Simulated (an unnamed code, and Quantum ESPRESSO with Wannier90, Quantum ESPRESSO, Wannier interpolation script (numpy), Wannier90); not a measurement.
**TaRu: Hall conductivities by two programs**

The same cell of TaRu goes through two programs. Which numbers are robust?

Method: PBE, plane waves, spinors with spin–orbit coupling; Wannier interpolation, in the unnamed code, and Quantum ESPRESSO with Wannier90.

## Step 1: The starting structure

The structure is cubic, space group Pm-3m (No. 221). The conventional cell has a = 3.187 Å, b = 3.187 Å, c = 3.187 Å, α = 90.00°, β = 90.00°, γ = 90.00°. Nearest to Ta lie 8 Ru at 2.76 Å. Nearest to Ru lie 8 Ta at 2.76 Å. Farther neighbours are not listed.

The cell is taken from the Crystallography Open Database. 

## Step 2: Self-consistent run, the unnamed code

Anomalous and spin Hall currents need spin–orbit coupling here, so the states are spinors from the start. The run fixes the density and the energy scale for the windows of the Wannier step. With the coupling on, the direction of the moments lowers the symmetry and decides which components may be finite. A path through the zone is solved too, as a test for the model.

Starting order: parallel moments, majority spin along (0.00, 0.00, 1.00).

input.yaml reads:

```yaml
crystal:
  lattice:
    - [3.187, 0.0, 0.0]
    - [0.0, 3.187, 0.0]
    - [0.0, 0.0, 3.187]
  atoms:
    - { symbol: Ta, position: [0.5, 0.5, 0.5] }
    - { symbol: Ru, position: [0.0, 0.0, 0.0], spin: 1.5, spin_axis: [0.0, 0.0, 1.0] }
kpoints:
  mp_grid: { grid: [7, 7, 7] }
  band_path:
    path:
      - [0.0, 0.0, 0.0]
      - [0.0, 0.5, 0.0]
      - [0.5, 0.5, 0.0]
      - [0.0, 0.0, 0.0]
      - [0.5, 0.5, 0.5]
      - [0.0, 0.5, 0.0]
    npoints: 15
scf:
  occupations: { method: fermi_dirac, width: 0.05 }
  n_extra_bands: 25
  max_iter: 120
hamiltonian:
  xc: pbe
  pseudopotentials: { kind: nc_fr }
magnetization:
  noncollinear: true
  spin_orbit: true
basis:
  ecutwfc: 910.0
output:
  write_bands: true
  eigenvalues: true
checkpoint:
  write: ck
```

Run with:

```console
$ dft run input.yaml --threads 2 --pin off --max-ram 6144MiB --backend cpu --events-out ev --progress --plain --runs-dir out
```

Numbers of over 12 decimals in the logs are rounded to 6 here.

The program printed:

```text
Warning: basis.ecutwfc = 910 eV is below the records' recommended 1142.878222 eV, and the density's cutoff is lower with it unless basis.ecutrho_ratio is high enough to keep the records' density cutoff: compare with a run at a higher cutoff
scf.n_extra_bands = 25 over 29 filled bands (N_el = 29.0): the run solves 54 bands
Engine: dft, x86_64-unknown-linux-gnu
Pseudopotentials: kind: nc_fr
[...]
k-point 0: bands = [... 25 lower, 18.6325, 18.8809, 18.8809, 22.0783, 22.0783, 22.0783, 22.0783, 24.9461, ... 21 higher]
  k-point 1: bands = [... 25 lower, 18.6873, 18.9353, 18.9353, 21.5843, 21.5843, 22.2416, 22.2416, 23.6787, ... 21 higher]
  k-point 2: bands = [... 25 lower, 18.7196, 19.2438, 19.2438, 20.3912, 20.3912, 22.0296, 22.0296, 22.4216, ... 21 higher]
  k-point 39: bands = [... 25 lower, 18.2090, 18.2509, 18.2509, 20.9267, 20.9267, 20.9355, 20.9355, 24.8775, ... 21 higher]
[key lines of the parts left out:]
SCF converged after 19 iterations
Magnetization: |M| = 0.0000 μB,  M = (+0.0000, +0.0000, +0.0000) μB
Free energy (F): -4526.127530 eV
Fermi energy:    21.068156 eV
```

Run time: 29 s. Hardware: 2 threads of Intel Xeon 6975P-C (Granite Rapids), shared host; peak memory 0.63 GiB; 57 s of CPU time.

Read from the output:

```
Fermi energy  : 21.07 eV
magnetization : 0 μB
```

The moments are lost.

The cutoff lies under the one recommended for these potentials, to save time; total energies need not be converged at it.

## Step 3: Overlaps and projections

The dense sums are done on a tight-binding model made from this coarse mesh. The frozen window covers the Fermi energy, where the model has to be best; the outer window reaches high to give the trial orbitals states to project on.

Trial orbitals: Ta 6s, Ta 6p, Ta 5d, Ru 5s, Ru 5p and Ru 4d (36 spinor functions). The windows are counted from the Fermi energy of the run before: outer to 38.9 eV above it, frozen to 3.0 eV.

input.yaml, the sections that differ from step 2:

```yaml
kpoints:
  mp_grid: { grid: [7, 7, 7] }
checkpoint:
  read: ck
  post_process_only: true
output:
  wannier:
    kmesh: [4, 4, 4]
    projections:
      - { species: Ta, l: s, shell: 6 }
      - { species: Ta, l: p, shell: 6 }
      - { species: Ta, l: d, shell: 5 }
      - { species: Ru, l: s, shell: 5 }
      - { species: Ru, l: p, shell: 5 }
      - { species: Ru, l: d, shell: 4 }
    seedname: w
    disentanglement: { window: [12.15, 59.95], frozen_window: [12.15, 24.07] }
# crystal, scf, hamiltonian, magnetization, basis: as in step 2
```

The program printed:

```text
[...]
Ta: the file doesn't list 6p, so it is added from the neutral free atom
Ru: the file doesn't list 5p, so it is added from the neutral free atom
[...]
Crystal: 2 atoms, lattice volume = 32.370 Å³
Basis set: ecut = 910 eV, 2007 PW (Γ)
Bands: 54, of which v1, the nominal top of the filled ones, is band 29 counted from 1 (28 counted from 0)
Symmetry: 8 space group operations + 8 with time reversal
[...]
--- Band table (eV; the first three rows and the last of 40) ---
  k-point 0: bands = [... 25 lower, 18.6325, 18.8809, 18.8809, 22.0783, 22.0783, 22.0783, 22.0783, 24.9461, ... 21 higher]
  k-point 1: bands = [... 25 lower, 18.6873, 18.9353, 18.9353, 21.5843, 21.5843, 22.2416, 22.2416, 23.6787, ... 21 higher]
  k-point 2: bands = [... 25 lower, 18.7196, 19.2438, 19.2438, 20.3912, 20.3912, 22.0296, 22.0296, 22.4216, ... 21 higher]
  k-point 39: bands = [... 25 lower, 18.2090, 18.2509, 18.2509, 20.9267, 20.9267, 20.9355, 20.9355, 24.8775, ... 21 higher]
[key lines of the parts left out:]
Magnetization: |M| = 0.0000 μB,  M = (-0.0000, -0.0000, +0.0000) μB
Free energy (F): -4526.127530 eV
Fermi energy:    21.068156 eV
```

Run time: 49 s. Hardware: 2 threads; peak memory 0.96 GiB.

The run warns that some states missed the solver's threshold; the test on the path below shows whether that reached the model.

The run wrote the overlaps, projections and energies for the next step.

## Step 4: Interpolation on dense meshes

Now the model is summed over the zone. Several meshes show the convergence; the finer ones use the symmetry of the state to skip equivalent points.

A script picks the subspace from the projections, lowers the spread by a short descent, and takes spin and orbital operators from the orthonormalised projections. Pairs of states closer than 0.02 eV are damped in the spin and orbital sums (the key broadening serves the optics alone). Meshes are rounded to multiples of the Wannier mesh, and the results are averaged over the point group, which imposes its zeros and equalities. The tops of the windows are set anew from the energies on the Wannier mesh. The key l_leaves_out drops the listed p shells from the orbital operator. Vectors are given as (σ_yz, σ_zx, σ_xy). The axis is that of the majority spin, which the programs print as a positive magnetization (up less down electrons); the magnetic moment of electrons points against their spin, so papers that count along it give the other sign.

berry.in reads:

```
seed = w
model = projections
fermi_energy = 21.06816
temperature = 200
threads = 2
electrons = 13
meshes = 24 24 24  52 52 52  80 80 80
reduce_mesh = true
outer_window = 12.15 57.05
frozen_window = 12.15 24.07
subspace_iterations = 15
spread_steps = 150
start = atomic
l_leaves_out = 2 5  # p shells of the metals
broadening = 0.1
bands_file = bands.tsv
path = 0 0 0  0 0.5 0  0.5 0.5 0  0 0 0  0.5 0.5 0.5  0 0.5 0
check_window = 1.5
```

Run with:

```console
$ python berry.py berry.in
```

The program printed:

```text
Wannier interpolation of Berry-phase quantities

 bands 88, functions 36, k-points 64 (4 4 4), neighbours 6
 states in the outer window: 60 to 70; frozen: 16 to 22
 subspace: Omega_I = 33.4095 A^2 after 15 iterations; least singular value of the projections 3.36e-02; spread descent 44 steps; share on the trial orbitals 0.9869
 total spread 53.8539 A^2
   n      centre (A)                     spread (A^2)
   1    1.5935    1.5935    1.5935     1.6870
   2    1.5935    1.5935    1.5935     1.6870
   3    1.5935    1.5935    1.5934     2.3371
   4    1.5935    1.5935    1.5936     2.3371
   5    1.5935    1.5935    1.5935     2.3357
   6    1.5935    1.5935    1.5935     2.3357
[...]
sums are averaged over 96 operations of the point group (48 with time reversal)
 Fermi level of the model for 13 electrons at 200 K: 21.0809 eV (+13 meV from the typed one)

 bands on the path within 1.5 eV of the Fermi level: miss against the run's own, r.m.s. 27.3 meV, largest 159 meV (876 levels)
 model ready after 8 s

 anomalous Hall conductivity at the Fermi level (S/cm)
   mesh            T = 0: yz          zx          xy    |  T: yz          zx          xy       seconds   points summed
   24   24   24          0.0         0.0         0.0  |         0.0         0.0         0.0      14.1     13824
   52   52   52          0.0         0.0         0.0  |         0.0         0.0         0.0       5.6      5376
   80   80   80          0.0         0.0         0.0  |         0.0         0.0         0.0      18.8     18304
 mesh 24 24 24: spin Hall z:xy x:yz y:zx     543.3     543.3     543.3; orbital    2390.8    2390.8    2390.8; Nernst   0.000   0.000   0.000
 mesh 52 52 52: spin Hall z:xy x:yz y:zx     574.4     574.4     574.4; orbital    2393.4    2393.4    2393.4; Nernst   0.000   0.000   0.000
 mesh 80 80 80: spin Hall z:xy x:yz y:zx     543.4     543.4     543.4; orbital    2424.5    2424.5    2424.5; Nernst   0.000   0.000   0.000
 largest part removed by the averaging on the shifted mesh 24 24 24 (noise of model and mesh): ahc 0, shc 36, ohc 545

 at the Fermi level, T = 200 K: states below 13.000, density of states 3.549 /eV a cell
[...]
plasma energies xx yy zz (eV):    6.024    6.024    6.024
[...]
spin Hall conductivity ((hbar/e) S/cm); rows current, columns field
   x         0.0        0.0        0.0
             0.0        0.0      543.4
             0.0     -543.4        0.0
   y         0.0        0.0     -543.4
             0.0        0.0        0.0
           543.4        0.0        0.0
   z         0.0      543.4        0.0
          -543.4        0.0        0.0
             0.0        0.0        0.0
 orbital (atom-centred) Hall conductivity ((hbar/e) S/cm); rows current, columns field
   x         0.0        0.0        0.0
             0.0        0.0     2424.5
             0.0    -2424.5        0.0
   y         0.0        0.0    -2424.5
             0.0        0.0        0.0
          2424.5        0.0        0.0
   z         0.0     2424.5        0.0
         -2424.5        0.0        0.0
             0.0        0.0        0.0
[...]
done after 46 s
```

The job ended after 47 s (2 threads; peak memory 0.32 GiB).

The model follows the run's bands within 1.5 eV of the Fermi energy to 27 meV r.m.s. and 159 meV at worst, inside the 50 and 400 meV that were set as limits.

On the meshes from coarse to fine the spin Hall component z:xy at 200 K reads 543, 574 and 543 (hbar/e) S/cm. The last step changes it by about 6 %.

T = 200 K, mesh [80, 80, 80]. The spin Hall conductivity, z:xy = x:yz = y:zx by shift of the Fermi energy, zero at the neutral filling:

shift of the Fermi energy (eV), spin Hall conductivity, z:xy = x:yz = y:zx ((hbar/e) S/cm) and a bar from the least value:
```
    -1.50         58 ##############
    -1.40         48 ##############
    -1.30         48 ##############
    -1.20         51 ##############
    -1.10         55 ##############
    -1.00         59 ##############
    -0.90         63 ##############
    -0.80         67 ##############
    -0.65         76 ##############
    -0.55         84 ###############
    -0.45        102 ###############
    -0.35        136 ################
    -0.25        255 ###################
    -0.15        512 #########################
    -0.05        735 ##############################
     0.00        543 #########################
     0.05        413 ######################
     0.15        387 ######################
     0.25        414 ######################
     0.35        228 ##################
     0.45       -169 #########
     0.55       -471 #
     0.65       -461 ##
     0.80         40 ##############
     0.90        190 #################
     1.00        285 ###################
     1.10        309 ####################
     1.20         40 ##############
     1.30       -147 #########
     1.40       -336 #####
     1.50       -534
```

## Step 5: Self-consistent run, Quantum ESPRESSO

The second program starts from the same cell and the same pattern of moments (typed as fractions of the valence charge, somewhat larger).

Starting order: parallel moments, majority spin along (0.00, 0.00, 1.00).

scf.in reads:

```
&control
  calculation = 'scf', prefix = 'w', outdir = './tmp', pseudo_dir = './pseudo'
/
&system
  ibrav = 0, nat = 2, ntyp = 2
  ecutwfc = 71
  occupations = 'smearing', smearing = 'fd', degauss = 0.003675
  nbnd = 55
  noncolin = .true., lspinorb = .true.
  starting_magnetization(2) = 0.141, angle1(2) = 0.0000, angle2(2) = 0.0000
/
&electrons
  conv_thr = 1e-09, mixing_beta = 0.4, mixing_mode = 'plain', electron_maxstep = 100
/
CELL_PARAMETERS angstrom
 3.18700000 0.00000000 0.00000000
 0.00000000 3.18700000 0.00000000
 0.00000000 0.00000000 3.18700000
ATOMIC_SPECIES
 Ta 1.0 Ta.upf
 Ru 1.0 Ru.upf
ATOMIC_POSITIONS crystal
 Ta 0.50000000 0.50000000 0.50000000
 Ru 0.00000000 0.00000000 0.00000000
K_POINTS automatic
 7 7 7 0 0 0
```

Run with:

```console
$ OMP_NUM_THREADS=1 mpirun -n 2 pw.x -nk 2 -in scf.in > scf.out
```

The program printed:

```text
[excerpt: banner, timings and solver notes left out]
Program PWSCF v.7.5 starts
     bravais-lattice index     =            0
     lattice parameter (alat)  =       6.0226  a.u.
     unit-cell volume          =     218.4453 (a.u.)^3
     number of atoms/cell      =            2
     number of atomic types    =            2
     number of electrons       =        29.00
     number of Kohn-Sham states=           55
[...]
Called by *egterg:
     Called by h_psi:
     General routines
     Parallel routines
=------------------------------------------------------------------------------=
   JOB DONE.
=------------------------------------------------------------------------------=
=------------------------------------------------------------------------------=
   JOB DONE.
=------------------------------------------------------------------------------=
[key lines of the parts left out:]
total magnetization       =     0.00     0.00     0.00 Bohr mag/cell
!    total energy              =    -332.66535396 Ry
the Fermi energy is    21.0687 ev
convergence has been achieved in  16 iterations
```

Numbers from this step:

| Item | Value |
| --- | --- |
| Fermi energy | 21.07 eV |
| magnetization | 0, 0, 0 μB |
| absolute magnetization | 0 μB |

The moments are lost.

## Step 6: Non-self-consistent run

This interface needs every point of a uniform mesh, without symmetry, and many empty states for the outer window.

nscf.in reads:

```
&control
  calculation = 'nscf', prefix = 'w', outdir = './tmp', pseudo_dir = './pseudo', verbosity = 'low'
/
&system
  ibrav = 0, nat = 2, ntyp = 2
  ecutwfc = 71
  occupations = 'smearing', smearing = 'fd', degauss = 0.003675
  nbnd = 90
  noncolin = .true., lspinorb = .true.
  starting_magnetization(2) = 0.141, angle1(2) = 0.0000, angle2(2) = 0.0000
  nosym = .true., noinv = .true.
/
&electrons
  conv_thr = 1e-09, mixing_beta = 0.4, mixing_mode = 'plain', electron_maxstep = 100, diago_full_acc = .true.
/
CELL_PARAMETERS angstrom
 3.18700000 0.00000000 0.00000000
 0.00000000 3.18700000 0.00000000
 0.00000000 0.00000000 3.18700000
ATOMIC_SPECIES
 Ta 1.0 Ta.upf
 Ru 1.0 Ru.upf
ATOMIC_POSITIONS crystal
 Ta 0.50000000 0.50000000 0.50000000
 Ru 0.00000000 0.00000000 0.00000000
K_POINTS crystal
64
 0.0000000000 0.0000000000 0.0000000000 0.01562500
 0.0000000000 0.0000000000 0.2500000000 0.01562500
 0.0000000000 0.0000000000 0.5000000000 0.01562500
 ... (the rest of the uniform mesh)
```

Run with:

```console
$ OMP_NUM_THREADS=1 mpirun -n 2 pw.x -nk 2 -in nscf.in > nscf.out
```

The program printed:

```text
[excerpt: banner, timings and solver notes left out]
[banner, memory and clock lines left out]
     bravais-lattice index     =            0
     lattice parameter (alat)  =       6.0226  a.u.
     unit-cell volume          =     218.4453 (a.u.)^3
     number of atoms/cell      =            2
     number of atomic types    =            2
     number of electrons       =        29.00
     number of Kohn-Sham states=           90
     kinetic-energy cutoff     =      71.0000  Ry
     charge density cutoff     =     284.0000  Ry
[...]
41.5434  41.5434  47.7562  47.7563  47.9598  47.9598  47.9883  47.9883
    50.0749  50.0750  50.4200  50.4201  50.6054  50.6055  50.9593  50.9593
    54.4513  54.4513  54.4834  54.4834  59.1678  59.1678  59.2542  59.2542
    59.3543  59.3543  62.0871  62.0871  62.5372  62.5372  63.7578  63.7578
    64.0322  64.0322
     the Fermi energy is    21.0137 ev
     (compare with:    21.0687 eV, computed in scf)
     XML data file, pseudopotentials, collected wavefunctions
```

## Step 7: The interface to Wannier90

Overlaps between neighbouring points give spreads and the position operator; the spin matrices serve the spin current.

pw2wan.in reads:

```
&inputpp
  outdir = './tmp', prefix = 'w', seedname = 'w'
  write_mmn = .true., write_amn = .true., write_spn = .true., spn_formatted = .true.
/
```

Run with:

```console
$ OMP_NUM_THREADS=1 mpirun -n 2 pw2wannier90.x -in pw2wan.in > pw2wannier90.out
```

The program printed:

```text
[excerpt: banner, timings and solver notes left out]
[banner, memory and clock lines left out]
     Reading nscf_save data
     ./tmp/w.save/
     IMPORTANT: XC functional enforced from input :
     Exchange-correlation= PBE
                           (   1   4   3   4   0   0   0)
     Any further DFT definition will be discarded
     Please, verify this is what you really want
     Reading collected, re-writing distributed wavefunctions
      Spin CASE ( non-collinear )
  Wannier mode is: standalone
  -----------------
  *** Reading nnkp
  -----------------
[...]
0.500000    0.500000    0.500000  1  1  1    1.000000
[... cut ...]
  *** Compute  A projections
  Number of local k points =       64
  AMN calculated
  ---------------
  *** Compute  M
  ---------------
  Number of local k points =       64
  MMN calculated
  ------------------
  *** Compute  Spin
  ------------------
  Number of local k points =       64
  SPIN calculated
  *** Orbital terms are not computed
  *** SHC terms are not computed
  ----------------
  *** Write bands
  ----------------
  *** Plot info is not printed
  *** Parity info is not printed
  ------------
  *** Stop pp
  ------------
     Internal routines:
     Internal routines:
```

(Part 1 of 2 ends here.)

[Logs and program files are shortened in this print: banners, set-up blocks, solver, clock and traceback lines can be left out without a mark of their own.]

[Logs are printed without paths, hosts, clocks, repeated set-up lines and the standing remarks that a program may print on its own settings, such as how far it seeks lower states.]

[Hosts, paths, dates, database ids (printed as entryN), source tags and the programs' standing remarks are cut or masked in the printed files.]

[Where a cell is said to come from a database of computed structures, the database is the Materials Project.]

[Lattice constants of own cells that a recipe calls measured were typed without a cited source.]
